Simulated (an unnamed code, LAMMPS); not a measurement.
# A vacancy of O at several sites of glassy 65SiO2-8Al2O3-28SrO (mol %) (115 atoms): runs compared

At which site of glassy 65SiO2-8Al2O3-28SrO (mol %) (115 atoms) does a vacancy of O cost least, and what about the site decides it?

Computed with the unnamed code: Kohn-Sham DFT, LDA, PAW (set soft_2), plane waves.

## 1. The cell as built

The cell holds 115 atoms: 26 Si, 6 Al, 11 Sr and 72 O. Cell: a = 11.766 Å, b = 11.766 Å, c = 11.766 Å, α = 90.0°, β = 90.0°, γ = 90.0°. 115 atoms (26 Si, 6 Al, 11 Sr, 72 O) placed at random at 2.97 g/cm³, melted at 4000 K for 10 ps at fixed volume with the Morse and Coulomb pair potential with partial charges (Pedone, Malavasi, Menziani, Cormack and Segre, J. Phys. Chem. B 110, 11780 (2006)). Quenched from 4000 K to 300 K at 20 K/ps and fixed volume, held 10 ps at zero pressure.

What the set-up can't give: The quench rate of 20 K/ps is many orders above laboratory rates, so the cell is likely richer in defects and strain than a real sample. The network of bonds at the start is that of the classical potential that made the cell, and needn't be the one that DFT or experiment would give. The Brillouin zone is sampled at Γ only, in a cell whose shortest periodic width is 12 Å.

## 2. The reference run

The reference is a single point at the end of the relaxation.

Every defect cell starts from the geometry of this run and is relaxed in the fixed cell.

Its input, with most atom lines left out:

```yaml
crystal:
  lattice:
    - [11.76629, 0.0, 0.0]
    - [0.0, 11.76629, 0.0]
    - [0.0, 0.0, 11.76629]
  atoms:
    - { symbol: Si, position: [0.37997, 0.8472, 0.31479] }
    - { symbol: Si, position: [0.01009, 0.71645, 0.9177] }
    - { symbol: Si, position: [0.38324, 0.25964, 0.2753] }
    - { symbol: Si, position: [0.53665, 0.45063, 0.55424] }
    - { symbol: Si, position: [0.15315, 0.51623, 0.03857] }
    - { symbol: Si, position: [0.76976, 0.41677, 0.45863] }
    - { symbol: Si, position: [0.10833, 0.82874, 0.27949] }
    [... atom lines 8 to 115 left out ...]
kpoints:
  mp_grid: { grid: [1, 1, 1] }
hamiltonian:
  xc: lda
scf:
  occupations: { method: fixed }
output:
  forces: true
  stress: true
  populations: true
  dos:
    method: { smearing: { sigma: 0.08 } }
    de: 0.1
    projected: { site_lists: { Al: [Al], O: [O], Si: [Si], Sr: [Sr] } }
  eigenvalues: true
  write_density: true
  write_potential: true
  volumetric_format: npy
  elf: true
```

* free energy per atom: -842.7950 eV/atom
* r.m.s. force component: 0.00415 eV/Å
* pressure: -3.816 GPa

Filled and empty levels are parted by 3.44 eV (at Γ alone); a local or semilocal functional tends to put such gaps too low. In a disordered cell it changes from sample to sample, and tail or defect levels can set it.

## 3. The runs

Each row is one run, on 4 threads of Intel Xeon Platinum 8259CL at 2.50GHz (Skylake/Cascade Lake), shared host. The free energy is the program's total, comparable only between runs with the same functional, potentials and atoms.

```
                                 run  atoms    outcome  ionic steps, all passes  free energy (eV)     time  host memory (GiB)
           Single point at the start    115  converged                        -        -96911.773     15 s                1.9
                          Relaxation    115  converged                       34        -96921.425  6.4 min                1.9
Single point at the relaxed geometry    115  converged                        -        -96921.425     27 s                2.2
              Vacancy of O, site O84    114  converged                       10        -96364.243  5.4 min                3.6
             Vacancy of O, site O114    114  converged                       20        -96363.424   11 min                3.7
              Vacancy of O, site O66    114  converged                       12        -96362.892    7 min                3.7
              Vacancy of O, site O95    114  converged                       15        -96363.023  8.3 min                3.6
              Vacancy of O, site O80    114  converged                        8        -96362.617  4.7 min                3.6
              Vacancy of O, site O46    114  converged                        8        -96363.051  4.8 min                3.7
```

In some runs the program notes that starting moments were not kept.

The surroundings of site O84, the cheapest one, after relaxation: 10 atoms, nearest first, with positions taken from that point. Atoms keep their numbers of the cell before the removal, where the removed atom was number 84.

```
atom      x      y      z  distance (Å)  bonds
 Si8   0.15  -0.31   1.13          1.18      4
Si22   0.41  -0.34  -1.19          1.31      4
 O86  -0.33   1.15   1.53          1.94      2
 O46  -1.02   0.08  -1.97          2.22      2
 O57   1.48   0.88  -1.57          2.33      2
O103  -1.02  -1.44   1.54          2.34      2
 O70   1.54  -0.84   1.76          2.48      2
 O95   0.80  -1.82  -1.79          2.68      2
 Si9  -2.46  -0.44  -1.50          2.92      4
 O67  -2.22  -1.89  -0.77          3.02      3
```

The column of bonds counts only the pairs O-Si within 2.08 Å, O-Sr within 3.08 Å, O-Al within 2.23 Å, Si-Si within 2.51 Å; other neighbours, such as metal atoms beside each other in a compound, aren't counted, and periodic images can show an atom twice.

## 4. The sites compared

All these cells hold the same atoms, so their energies can be compared with no chemical potential.

```
site  neighbours  mean distance (Å)  atoms within 6 Å  energy over the best site (eV)  before relaxation (eV)  gain on relaxing (eV)
 O84         Si2               1.61                63                            0.00                    0.16                   1.67
O114       Sr3Si               2.40                68                            0.82                    0.00                   0.69
 O46         Si2               1.64                68                            1.19                    0.14                   0.46
 O95         Si2               1.64                56                            1.22                    0.33                   0.62
 O66       SrSi2               2.03                67                            1.35                    0.45                   0.61
 O80      SrAlSi               2.08                67                            1.63                    0.40                   0.28
```

Neighbours are those of the relaxed host within 2.08 Å (O-Si), 3.23 Å (O-Sr), 2.23 Å (O-Al); other pairs aren't counted.

## 5. Findings

The cheapest site is O84 (2 neighbours, Si2); the dearest, O80 (3 neighbours, SrAlSi), costs 1.6 eV more. By coordination the energies over the best site are 0.00 to 1.22 eV with 2 neighbours, 1.35 to 1.63 eV with 3 neighbours and 0.82 eV with 4 neighbours. Relaxation changes the order: the best site before relaxing was O114.

**Limits.** Defects are neutral and interact with their images. The reference ran with fixed occupations, but 6 of the 6 defect cells with fermi-dirac smearing of 0.025 eV, spin polarised. In a disordered cell the relaxation can also rearrange atoms far from the site. In the spin-polarised runs the search for a state of lower energy was switched off. Only 6 of the 72 O sites were tried; unless symmetry makes the others alike to these, a cheaper one may exist. The pressure of -3.8 GPa shows the cell to be stretched for this functional.

The DFT runs together took 49 min of wall time.

[Logs are printed without paths, hosts, clocks, repeated set-up lines and the standing remarks that a program may print on its own settings, such as how far it seeks lower states.]

[Hosts, paths, dates, database ids (printed as entryN), source tags and the programs' standing remarks are cut or masked in the printed files.]
